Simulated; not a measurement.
# SiC (P6_3mc): Li_i (void), q = +1

One charge state (+1) of a interstitial in SiC (P6_3mc), run in a cell of 108 host atoms with 1 Li put in.

Method: plane-wave PAW DFT, r2SCAN; relaxation and single points of a defect supercell at fixed charge in a uniform background.

**1. Starting point**

The cell holds 109 atoms: 54 Si, 54 C and 1 Li. Its edges and angles: a = 9.236 Å, b = 9.236 Å, c = 15.108 Å, α = 90.0°, β = 90.0°, γ = 120.0°. It derives from SiC (space group P6_3mc). Nearest the centre at fractional (0.111, 0.222, 0.437): Li109 at 0.00 Å, Si5 at 2.01 Å, Si53 at 2.01 Å, Si17 at 2.01 Å, C8 at 2.01 Å, C56 at 2.01 Å, C20 at 2.01 Å, Si74 at 2.37 Å. The cell carries charge +1.

Screening for the image-charge correction: ε∞ = (7.09, 7.09, 7.35), ε0 = (10.43, 10.43, 10.95), computed on the host (DFPT, PBEsol, on the r2SCAN cell), and a cell off the functional's own equilibrium shifts the ionic part.

The cell's shortest repeat is 9.2 Å.

**2. Relaxation, r2SCAN**

Each atom starts 0.05 Å or so off its site in a random direction: a symmetric start keeps its symmetry, and would miss off-centre moves and Jahn–Teller distortions. Forces are taken at one point at (¼, ¼, ¼). The cell holds 1 electron fewer than the neutral one, with a uniform background that keeps it neutral on the whole.

File qp1.relax/input.yaml:

```yaml
crystal:
  lattice:
    - [9.23599493, 0.0, 0.0]
    - [-4.61799746, 7.99860624, 0.0]
    - [0.0, 0.0, 15.1078644]
  atoms:
    - { symbol: Si, position: [0.11111111, 0.22222222, 0.8329854] }
    - { symbol: Si, position: [0.22222222, 0.11111111, 0.3329854] }
    - { symbol: Si, position: [0.22222222, 0.11111111, 0.66650102] }
    - { symbol: Si, position: [0.11111111, 0.22222222, 0.16650102] }
    - { symbol: Si, position: [0.0, 0.0, 0.49972248] }
[... 2 atom lines left out ...]
    - { symbol: C, position: [0.0, 0.0, 0.37436694] }
    - { symbol: C, position: [0.11111111, 0.22222222, 0.70799668] }
    - { symbol: C, position: [0.22222222, 0.11111111, 0.20799668] }
    - { symbol: C, position: [0.22222222, 0.11111111, 0.54152848] }
[... 2 atom lines left out ...]
    - { symbol: Si, position: [0.22222222, 0.44444444, 0.3329854] }
    - { symbol: Si, position: [0.22222222, 0.44444444, 0.66650102] }
[... 1 atom line left out ...]
    - { symbol: Si, position: [0.0, 0.33333333, 0.49972248] }
[... 2 atom lines left out ...]
    - { symbol: C, position: [0.0, 0.33333333, 0.37436694] }
[... 1 atom line left out ...]
    - { symbol: C, position: [0.22222222, 0.44444444, 0.20799668] }
    - { symbol: C, position: [0.22222222, 0.44444444, 0.54152848] }
[... 2 atom lines left out ...]
    - { symbol: Si, position: [0.22222222, 0.77777778, 0.3329854] }
[... 2 atom lines left out ...]
    - { symbol: Si, position: [0.0, 0.66666667, 0.49972248] }
[... 2 atom lines left out ...]
    - { symbol: C, position: [0.0, 0.66666667, 0.37436694] }
[... 2 atom lines left out ...]
    - { symbol: C, position: [0.22222222, 0.77777778, 0.54152848] }
[... 2 atom lines left out ...]
    - { symbol: Si, position: [0.55555556, 0.11111111, 0.3329854] }
[... 2 atom lines left out ...]
    - { symbol: Si, position: [0.33333333, 0.0, 0.49972248] }
[... 2 atom lines left out ...]
    - { symbol: C, position: [0.33333333, 0.0, 0.37436694] }
[... 2 atom lines left out ...]
    - { symbol: C, position: [0.55555556, 0.11111111, 0.54152848] }
[... 2 atom lines left out ...]
    - { symbol: Si, position: [0.55555556, 0.44444444, 0.3329854] }
[... 2 atom lines left out ...]
    - { symbol: Si, position: [0.33333333, 0.33333333, 0.49972248] }
[... 2 atom lines left out ...]
    - { symbol: C, position: [0.33333333, 0.33333333, 0.37436694] }
[... 2 atom lines left out ...]
    - { symbol: C, position: [0.55555556, 0.44444444, 0.54152848] }
[... 2 atom lines left out ...]
    - { symbol: Si, position: [0.55555556, 0.77777778, 0.3329854] }
[... 2 atom lines left out ...]
    - { symbol: Si, position: [0.33333333, 0.66666667, 0.49972248] }
[... 2 atom lines left out ...]
    - { symbol: C, position: [0.33333333, 0.66666667, 0.37436694] }
[... 2 atom lines left out ...]
    - { symbol: C, position: [0.55555556, 0.77777778, 0.54152848] }
[... 2 atom lines left out ...]
    - { symbol: Si, position: [0.88888889, 0.11111111, 0.3329854] }
    - { symbol: Si, position: [0.88888889, 0.11111111, 0.66650102] }
[... 1 atom line left out ...]
    - { symbol: Si, position: [0.66666667, 0.0, 0.49972248] }
[... 2 atom lines left out ...]
    - { symbol: C, position: [0.66666667, 0.0, 0.37436694] }
[... 1 atom line left out ...]
    - { symbol: C, position: [0.88888889, 0.11111111, 0.20799668] }
    - { symbol: C, position: [0.88888889, 0.11111111, 0.54152848] }
[... 2 atom lines left out ...]
    - { symbol: Si, position: [0.88888889, 0.44444444, 0.3329854] }
[... 2 atom lines left out ...]
    - { symbol: Si, position: [0.66666667, 0.33333333, 0.49972248] }
[... 2 atom lines left out ...]
    - { symbol: C, position: [0.66666667, 0.33333333, 0.37436694] }
[... 2 atom lines left out ...]
    - { symbol: C, position: [0.88888889, 0.44444444, 0.54152848] }
[... 2 atom lines left out ...]
    - { symbol: Si, position: [0.88888889, 0.77777778, 0.3329854] }
[... 2 atom lines left out ...]
    - { symbol: Si, position: [0.66666667, 0.66666667, 0.49972248] }
[... 2 atom lines left out ...]
    - { symbol: C, position: [0.66666667, 0.66666667, 0.37436694] }
[... 2 atom lines left out ...]
    - { symbol: C, position: [0.88888889, 0.77777778, 0.54152848] }
[... 1 atom line left out ...]
    - { symbol: Li, position: [0.111111, 0.222222, 0.437048] }
  host:
    repeats: [3, 3, 1]
    atoms:
      - { symbol: Si, position: [0.33333333, 0.66666667, 0.8329854] }
      - { symbol: Si, position: [0.66666667, 0.33333333, 0.3329854] }
      # ... 10 more atoms of the perfect host
total_charge: 1
basis:
  ecutwfc: 500
  xc_grid: 2
hamiltonian:
  xc: r2scan
  pseudopotentials: { kind: paw, paw: { folder: soft_1 } }
kpoints:
  mp_grid: { grid: [1, 1, 1], shift: [0.25, 0.25, 0.25] }
scf:
  occupations: { method: fixed }
  max_iter: 60
output:
  forces: true
  charged_corrections:
    epsilon: [7.09, 7.09, 7.35]
    static_epsilon: [10.43, 10.43, 10.95]
    defect_position: [0.111111, 0.222222, 0.437048]
relax:
  f_tol: 0.02
  max_steps: 80
  random_displacement: { amplitude: 0.05, seed: 502 }
checkpoint:
  write: "../qp1.relax.run"
  compress: false
  write_wavefunctions: true
  write_every: 100000
```

Run with:

```sh
> dft run input.yaml --threads 4 --pin off --max-ram 15073MiB --backend cpu --events-out ev --progress --plain --runs-dir out
```

Numbers of over 12 decimals in the logs are rounded to 6 here.

Output:

```text
[... repeated set-up lines and file paths are left out, and long positions are rounded to six places ...]
Engine: dft, aarch64-unknown-linux-gnu
Pseudopotentials: kind: paw
Pseudopotential: Si, paw, valence charge 4, recommended cutoff 500 eV (meta_gga), soft_1/Si.paw
Pseudopotential: C, paw, valence charge 4, recommended cutoff 500 eV (meta_gga), soft_1/C.paw
Pseudopotential: Li, paw, valence charge 3, recommended cutoff 500 eV (meta_gga), soft_1/Li.paw
Functional definition: r2SCAN
  parameter k0 = 0.174
  parameter k1 = 0.065
  parameter a1 = 4.9479
  exchange = r2scan_x(k0 = k0, k1 = k1, a1 = a1)
  correlation = r2scan_c
Crystal: 109 atoms, lattice volume = 1116.095 Å³
Basis set: ecut = 500 eV, 28399 PW (Γ), exchange–correlation on 144×144×240 points (8 copies of the dense FFT grid, shifted against one another)
Bands: 326, of which v1, the nominal top of the filled ones, is band 217 counted from 1 (216 counted from 0)
Symmetry: 1 space group operations
k-points: 1
Non-local potential: Si, projectors of the file, l = 0: 2, l = 1: 2, l = 2: 1
Non-local potential: C, projectors of the file, l = 0: 2, l = 1: 2, l = 2: 1
Non-local potential: Li, projectors of the file, l = 0: 3, l = 1: 2, l = 2: 1
PAW form: soft (Blöchl's): semilocal exchange-correlation on the pseudo side does not see the compensation charge
PAW frozen core: Si, regenerated for the run's functional (the file was generated under x = pbe(κ = 0.804, μ = 0.219515), c = pbe(β = 0.066725))
PAW frozen core: C, regenerated for the run's functional (the file was generated under x = pbe(κ = 0.804, μ = 0.219515), c = pbe(β = 0.066725))
PAW one-centre angular grid: Si, 302 points (default); XC on 160 Gauss nodes
PAW one-centre angular grid: C, 302 points (default); XC on 219 of its mesh's 2255 points in the sphere
PAW one-centre angular grid: Li, 302 points (default); XC on 295 of its mesh's 2161 points in the sphere
Initial density: superposition of atomic densities (chi_scale 0.1, normalization cell, long waves kept (reshape's long-wave potential 0.21 eV rms))
Initial wavefunctions: pseudopotential atomic-orbital guess
Functional: x = r2scan, c = r2scan; τ floored in thin density (d = 2e-4 eV/Å³)
SCF iter   1: F=—  HF=-48405.582829 eV  |F-HF|=—  |Δ(HF+E_count)|=         —  Δρ=1.33e-1  dr2=2.46e2  dr2_τ=2.76e1  ethr=3.10e-3  ⟨swp⟩=5.0  Hψ=1114  notcnv=0  defer=104
preconditioner: auto → Resta (q_TF=auto, 2.331 Å⁻¹)  ε∞=3.9  [insulator: Δε(μ)=4.035 eV  Ē_g=13.655 eV  n_scr=244 (ndim 8)  ℏωp=23.1 eV  f_vac=0.000  ε∞_Penn≈3.9]
SCF iter   2: F=—  HF=-48343.919927 eV  |F-HF|=—  |Δ(HF+E_count)|=    6.17e1  Δρ=4.92e-2  dr2=2.62e1  dr2_τ=2.76e0  ethr=3.10e-3  ⟨swp⟩=3.0  Hψ=679  notcnv=0  defer=104
SCF iter   3: F=—  HF=-48345.157741 eV  |F-HF|=—  |Δ(HF+E_count)|=    1.24e0  Δρ=1.87e-2  dr2=2.61e0  dr2_τ=8.98e-2  ethr=3.10e-3  ⟨swp⟩=3.0  Hψ=433  notcnv=0  defer=107
SCF iter   4: F=—  HF=-48345.643254 eV  |F-HF|=—  |Δ(HF+E_count)|=   4.86e-1  Δρ=1.83e-3  dr2=2.95e-2  dr2_τ=3.87e-3  ethr=6.00e-4  ⟨swp⟩=3.0  Hψ=440  notcnv=0  defer=107
SCF iter   5: F=—  HF=-48345.648313 eV  |F-HF|=—  |Δ(HF+E_count)|=   5.06e-3  Δρ=5.01e-4  dr2=2.47e-3  dr2_τ=2.20e-4  ethr=6.81e-6  ⟨swp⟩=3.0  Hψ=390  notcnv=0  defer=107
SCF iter   6: F=—  HF=-48345.648597 eV  |F-HF|=—  |Δ(HF+E_count)|=   2.84e-4  Δρ=1.41e-4  dr2=2.65e-4  dr2_τ=3.10e-5  ethr=5.69e-7  ⟨swp⟩=2.0  Hψ=490  notcnv=0  defer=107
SCF iter   7: F=-48345.648596 eV  HF=-48345.648596 eV  |F-HF|=1.11e-7  |Δ(HF+E_count)|=   1.10e-6  Δρ=2.99e-5  dr2=9.27e-6  dr2_τ=5.78e-7  ethr=2.30e-9  ⟨swp⟩=4.0  Hψ=1186  notcnv=0
SCF 1 converged in 7 iterations: F = -48345.648596 eV  dr2 = 9.27e-6
  greatest PAW one-centre occupation: 0.999 electrons in one spin orbital (limit 2), on the Li atom at site 108 (counted from 0), in its partial waves of l = 0
relax step   1: F+E_penalty+E_count = -48345.64859646 eV  Δ(F+E_penalty+E_count) = +0.000e0 eV  max|allowed force component| = 4.628e0 eV/Å  Δτ_max = 0.0000 Å  (7 SCF iters, dr2 threshold 1.00e-5 eV, accepted)
[... the SCF cycles and remarks between the steps are left out from here to the last step ...]
relax step   2: F+E_penalty+E_count = -48349.40717916 eV  Δ(F+E_penalty+E_count) = -3.759e0 eV  max|allowed force component| = 1.983e0 eV/Å  Δτ_max = 0.1057 Å  (6 SCF iters, dr2 threshold 1.00e-4 eV, accepted)
relax step   3: F+E_penalty+E_count = -48350.66710274 eV  Δ(F+E_penalty+E_count) = -1.260e0 eV  max|allowed force component| = 2.573e-1 eV/Å  Δτ_max = 0.2000 Å  (5 SCF iters, dr2 threshold 1.00e-4 eV, accepted)
relax step   4: F+E_penalty+E_count = -48350.67867625 eV  Δ(F+E_penalty+E_count) = -1.157e-2 eV  max|allowed force component| = 2.027e-1 eV/Å  Δτ_max = 0.0183 Å  (5 SCF iters, dr2 threshold 4.14e-6 eV, accepted)
relax step   5: F+E_penalty+E_count = -48350.68378808 eV  Δ(F+E_penalty+E_count) = -5.112e-3 eV  max|allowed force component| = 5.881e-2 eV/Å  Δτ_max = 0.0085 Å  (5 SCF iters, dr2 threshold 2.57e-6 eV, accepted)
SCF iter   1: F=—  HF=-48350.685666 eV  |F-HF|=—  |Δ(HF+E_count)|=         —  Δρ=1.71e-4  dr2=1.46e-3  dr2_τ=4.05e-4  ethr=1.52e-6  ⟨swp⟩=5.0  Hψ=560  notcnv=0  defer=107
SCF iter   2: F=—  HF=-48350.685439 eV  |F-HF|=—  |Δ(HF+E_count)|=   2.27e-4  Δρ=8.70e-5  dr2=1.48e-4  dr2_τ=1.06e-6  ethr=3.37e-7  ⟨swp⟩=2.0  Hψ=359  notcnv=0  defer=104
SCF iter   3: F=—  HF=-48350.685428 eV  |F-HF|=—  |Δ(HF+E_count)|=   1.12e-5  Δρ=2.43e-5  dr2=5.11e-6  dr2_τ=1.36e-7  ethr=3.41e-8  ⟨swp⟩=2.0  Hψ=354  notcnv=0  defer=104
SCF iter   4: F=—  HF=-48350.684961 eV  |F-HF|=—  |Δ(HF+E_count)|=   4.67e-4  Δρ=5.66e-6  dr2=3.72e-7  dr2_τ=2.62e-8  ethr=1.18e-9  ⟨swp⟩=2.0  Hψ=384  notcnv=0  defer=104
SCF iter   5: F=-48350.684961 eV  HF=-48350.684961 eV  |F-HF|=3.03e-9  |Δ(HF+E_count)|=   5.46e-8  Δρ=1.18e-6  dr2=1.93e-8  dr2_τ=1.83e-9  ethr=2.30e-11  ⟨swp⟩=4.0  Hψ=970  notcnv=0
SCF 6 converged in 5 iterations: F = -48350.684961 eV  dr2 = 1.93e-8
relax step   6: F+E_penalty+E_count = -48350.68496106 eV  Δ(F+E_penalty+E_count) = -1.173e-3 eV  max|allowed force component| = 4.092e-3 eV/Å  Δτ_max = 0.0020 Å  (5 SCF iters, accepted)
NSCF: frozen V_eff on 1 k-points
the band table was solved once a step of the walk had ended and its energy, with any forces and stress, was formed, with the checks that follow a solve (1698 applications of the Hamiltonian). They found nothing against the state; [...]
iter 1 solved again at ethr=4.46e-12 eV; its pass at ethr=3.10e-3 eV (dr2=1.94e-8 eV) is discarded
SCF iter   1: F=—  HF=-48350.684961 eV  |F-HF|=—  |Δ(HF+E_count)|=         —  Δρ=1.18e-6  dr2=1.93e-8  dr2_τ=1.83e-9  ethr=4.46e-12  ⟨swp⟩=1.0  Hψ=905  notcnv=0
SCF iter   2: F=-48350.684961 eV  HF=-48350.684961 eV  |F-HF|=1.96e-9  |Δ(HF+E_count)|=   2.06e-9  Δρ=6.49e-7  dr2=4.52e-9  dr2_τ=1.38e-10  ethr=4.45e-12  ⟨swp⟩=3.0  Hψ=751  notcnv=0
SCF 7 converged in 2 iterations: F = -48350.684961 eV  dr2 = 4.52e-9
NSCF: frozen V_eff on 1 k-points
the band table was solved once a step of the walk had ended and its energy, with any forces and stress, was formed, with the checks that follow a solve (1062 applications of the Hamiltonian). They found nothing against the state; [...]
SCF converged after 2 iterations
Free energy (F): -48350.684961 eV
Harris-Foulkes:  -48350.684961 eV  (|F-HF|=1.96e-9)
Internal energy: -48350.684961 eV  (E = F + TS)
E sigma→0 (E₀):  -48350.684961 eV
Fermi energy:    9.181229 eV
--- Per-component energies (eV) ---
  E_band       = 1310.090800
  E_kinetic    = 7220.430597
  E_local      = -5227.316862  (includes V_loc(G=0)·N_el)
  E_nonlocal   = 2358.216053
  E_hartree    = 1777.289477
  E_xc         = -5480.808915
  E_vxc        = -6366.099089  (∫ρ·V_xc dr)
  E_paw        = -33499.167371  (= ΣΔE_a)
  E_vpaw       = -525.736876  (= ΣTr[D̂ρ^β])
  E_aug_tail   = 0.000940  (compensation charges beyond the density's cutoff)
  E_vtau       = 296.017115  (kinetic-family band-sum trace: ∫τ·v_τ [+ j·A + Jᵃ·Aᵃ] dr)
  E_ewald      = -15493.863703
  E_core_change = -5.465177  (= ΣΔE_core)
  E_smearing   = -0.000000  (= −TS)
  E_closure    = -0.000000  (closes the sum)
  E_deformation_potential = 18.227925  (in the stress; not in F)
  Σ components = -48350.684961   (vs F -48350.684961, Δ=0.00e0)
--- Forces (eV/Å), atoms counted from 1 ---
  atom   1  Si    -0.00044285     0.00034923    -0.00104785
  atom   2  Si     0.00273127    -0.00055630    -0.00170827
  [... 2 atoms left out ...]
  atom   5  Si    -0.00049860    -0.00249617    -0.00047981
  [... 2 atoms left out ...]
  atom   8  C     -0.00092727     0.00157827     0.00037221
  [... 5 atoms left out ...]
  atom  14  Si    -0.00037138     0.00179965    -0.00040059
  [... 2 atoms left out ...]
  atom  17  Si    -0.00044842     0.00109328    -0.00096493
  [... 2 atoms left out ...]
  atom  20  C      0.00186246    -0.00058397    -0.00087282
  [... 32 atoms left out ...]
  atom  53  Si     0.00128778     0.00148576    -0.00176525
  [... 2 atoms left out ...]
  atom  56  C     -0.00168959     0.00009994     0.00037087
  [... 17 atoms left out ...]
  atom  74  Si    -0.00146356     0.00017699    -0.00081758
  [... 34 atoms left out ...]
  atom 109  Li    -0.00027163    -0.00193633     0.00347463
  max |Σ_I F_I| component: 6.79e-2 eV/Å
--- Charged-cell corrections in eV (Makov–Payne, q = +1.000 e, ε = [10.430, 10.430, 10.950]) ---
  F (periodic)     = -48350.684961  (uncorrected; the corrections below are reported, never added to it)
  E_corr1          = +0.166523  (monopole, q²α_M/2ε̄L, of the cell on which ε is isotropic)
  F Makov-Payne    = -48350.518438  (F + E_corr1; no measured alignment; for a localised charge, not one spread in a band: unchecked)
  no potential alignment in this run, which stands beside a crystal: run the host's input off dft write-host-input, and read the two finished runs by dft place-levels (neither reads a slab, a wire or a sheet, whose cell leaves a vacuum)
--- Band table (eV) ---
  k-point 0: bands = ["-37.6778", "-6.4059", "-6.0899", "-5.9302", [... 318 left out ...] "18.1227", "18.1755", "18.2156", "18.2481"]
--- Relaxed structure (6 steps of the walk, 6 accepted, 0 SCFs on fresh bases) ---
  F+E_penalty+E_count = -48350.68496106 eV   max|allowed force component| = 4.092e-3 eV/Å
  atoms:
    - { symbol: Si, position: [0.111410, 0.221609, 0.833464] }
    - { symbol: Si, position: [0.224846, 0.108129, 0.330354] }
    [... 2 atoms left out ...]
    - { symbol: Si, position: [-0.005765, -0.010116, 0.503694] }
    [... 2 atoms left out ...]
    - { symbol: C, position: [-0.001062, -0.000159, 0.375046] }
    [... 5 atoms left out ...]
    - { symbol: Si, position: [0.225142, 0.451456, 0.330276] }
    [... 2 atoms left out ...]
    - { symbol: Si, position: [-0.005602, 0.338694, 0.503757] }
    [... 2 atoms left out ...]
    - { symbol: C, position: [-0.000903, 0.333932, 0.375132] }
    [... 32 atoms left out ...]
    - { symbol: Si, position: [0.343236, 0.338876, 0.503700] }
    [... 2 atoms left out ...]
    - { symbol: C, position: [0.333168, 0.334069, 0.375042] }
    [... 17 atoms left out ...]
    - { symbol: Si, position: [0.881546, 0.107856, 0.330279] }
    [... 34 atoms left out ...]
    - { symbol: Li, position: [0.110323, 0.222774, 0.426191] }
```

It took 2.9 min on 4 threads of Arm Neoverse V2, shared host; peak memory 3 GiB; 11 min of CPU time.

Relaxation path:

```tsv
step	energy less that of the first step (eV)	largest force component (eV/Å)
1	0.0000	4.6281
2	-3.7586	1.9833
3	-5.0185	0.2573
4	-5.0301	0.2027
5	-5.0352	0.0588
6	-5.0364	0.0041
```

The atoms that moved most (Å, from the sites as typed, ahead of the random displacement, the mean shift of all atoms taken out):

```tsv
atom	dx	dy	dz	length
Li109	-0.009	0.006	-0.167	0.167
Si17	-0.076	0.044	0.058	0.105
Si53	0.066	0.046	0.057	0.099
Si5	-0.006	-0.080	0.057	0.098
Si74	-0.052	-0.025	-0.043	0.072
Si14	-0.005	0.057	-0.044	0.072
Si2	0.039	-0.023	-0.042	0.062
C95	-0.033	0.019	0.026	0.046
```

The largest force component ends at 0.0041 eV/Å, within the tolerance of 0.02 eV/Å. The energy fell by 5.04 eV, counted from the randomly displaced start.

Neighbours of Li109 at the end:

```tsv
atom	distance (Å)
C20	1.939
C56	1.943
C8	1.943
Si17	2.194
Si5	2.200
Si53	2.200
Si14	2.334
Si74	2.334
Si2	2.336
```

[end of part 1 of 2]

[Logs are printed without paths, hosts, clocks, repeated set-up lines and the standing remarks that a program may print on its own settings, such as how far it seeks lower states.]

[Hosts, paths, dates, database ids (printed as entryN), source tags and the programs' standing remarks are cut or masked in the printed files.]

[A defect's name tells the site on which it was built; relaxed atoms can leave that site.]

[For some hosts the program warned that the k-mesh of the response run may be too coarse for force constants and the static dielectric constant; such warnings are not shown here.]
